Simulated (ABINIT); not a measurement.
KIO3 (R3c), treated twice.

It takes space group R3c (No. 161, trigonal). Conventional cell: a = 6.281 Å, b = 6.281 Å, c = 15.409 Å, α = 90.00°, β = 90.00°, γ = 120.00°. K has 12 O at 2.83 to 3.53 Å nearest. Nearest to I lie 3 O at 1.82 Å. Nearest to O lie 2 I at 1.82 to 2.71 Å and 4 K at 2.83 to 3.53 Å. Farther neighbours and most contacts between anions are not listed.

```cif
data_structure
_symmetry_space_group_name_H-M 'P 1'
_symmetry_Int_Tables_number 1
_cell_length_a 6.2876
_cell_length_b 6.2876
_cell_length_c 6.2876
_cell_angle_alpha 59.932
_cell_angle_beta 59.932
_cell_angle_gamma 59.932
_cell_volume 175.50
loop_
_atom_site_label
_atom_site_type_symbol
_atom_site_fract_x
_atom_site_fract_y
_atom_site_fract_z
_atom_site_occupancy
K1 K 0.24579 0.24579 0.24579 1
K2 K 0.74579 0.74579 0.74579 1
I3 I 0.99590 0.99590 0.99590 1
I4 I 0.49590 0.49590 0.49590 1
O5 O 0.22719 0.74006 0.85343 1
O6 O 0.85343 0.22719 0.74006 1
O7 O 0.74006 0.85343 0.22719 1
O8 O 0.72719 0.35343 0.24006 1
O9 O 0.24006 0.72719 0.35343 1
O10 O 0.35343 0.24006 0.72719 1
```

The cell and positions are those that the Materials Project relaxed with its own functionals (PBE, PBE+U or r2SCAN), kept fixed. Spin-orbit coupling is left out unless a run names it.

The first (ABINIT, G0W0 on PBEsol, norm-conserving files, 2×2×2 mesh, 196 bands, screening to 130.6 eV, Godby-Needs plasmon pole) moved the gap on the mesh from 2.81 eV to 4.47 eV.

What gap does the second give (ABINIT, evGW0 on PBEsol, norm-conserving files, 2×2×2 mesh, 196 bands, screening to 130.6 eV, Godby-Needs plasmon pole, carried to self-consistency)?

4.65 eV, that is +0.18 eV from the first. Updating the levels in G widens the gap a little.

The 2×2×2 mesh is coarse for this cell, which bears on the long-range parts of exchange and screening.

The many-body steps are scalar-relativistic: spin-orbit coupling is not in them.

Wall times in the study that this comes from, which may hold more runs than are used here (ABINIT, PBEsol, KIO3, 10 atoms, cutoff 36 Ha), on shared hosts:

| run | k-mesh | bands | screening cutoff | frequencies | hardware | runs | wall time |
| --- | --- | --- | --- | --- | --- | --- | --- |
| SCF | 4×4×4 | – | – | – | 8 MPI ranks of Arm Neoverse N1 | 1 | 2.9 min |
| states at fixed density | 2×2×2 | 214 | – | – | 4 MPI ranks × 2 threads of Arm Neoverse N1 | 1 | 2.6 min |
| screening | 2×2×2 | 196 | 4.8 Ha | plasmon pole | 8 MPI ranks of Arm Neoverse N1 | 1 | 2.6 min |
| G0W0 self-energy | 2×2×2 | 196 | 4.8 Ha | plasmon pole | 8 MPI ranks of Arm Neoverse N1 | 1 | 20 s |
| evGW0 self-energy, one cycle | 2×2×2 | 196 | 4.8 Ha | plasmon pole | 8 MPI ranks of Arm Neoverse N1 | 4 | 8.9 to 9.5 min each |

Each time is that of one step. Some steps read the files of earlier runs, which need not all be listed here.

[Paths, hosts, dates, memory and timing lines, banners, echoed tables and standing remarks are left out of the program output.]

[Logs are printed without paths, hosts, clocks, repeated set-up lines and the standing remarks that a program may print on its own settings, such as how far it seeks lower states.]

[Runs of the session that timed out or met a known fault of the program may be left out.]

[Hosts, paths, dates, database ids (printed as entryN), source tags and the programs' standing remarks are cut or masked in the printed files.]

[G0W0 gaps are taken among the corrected bands and points alone; a level outside them can change the order at an edge.]

[Where the unnamed code stands beside ABINIT at settings called matched, ABINIT's density can come from a denser mesh and the files from another edition; pairs whose starting gaps differed by over 0.03 eV were left out, so agreement reads better than it is.]
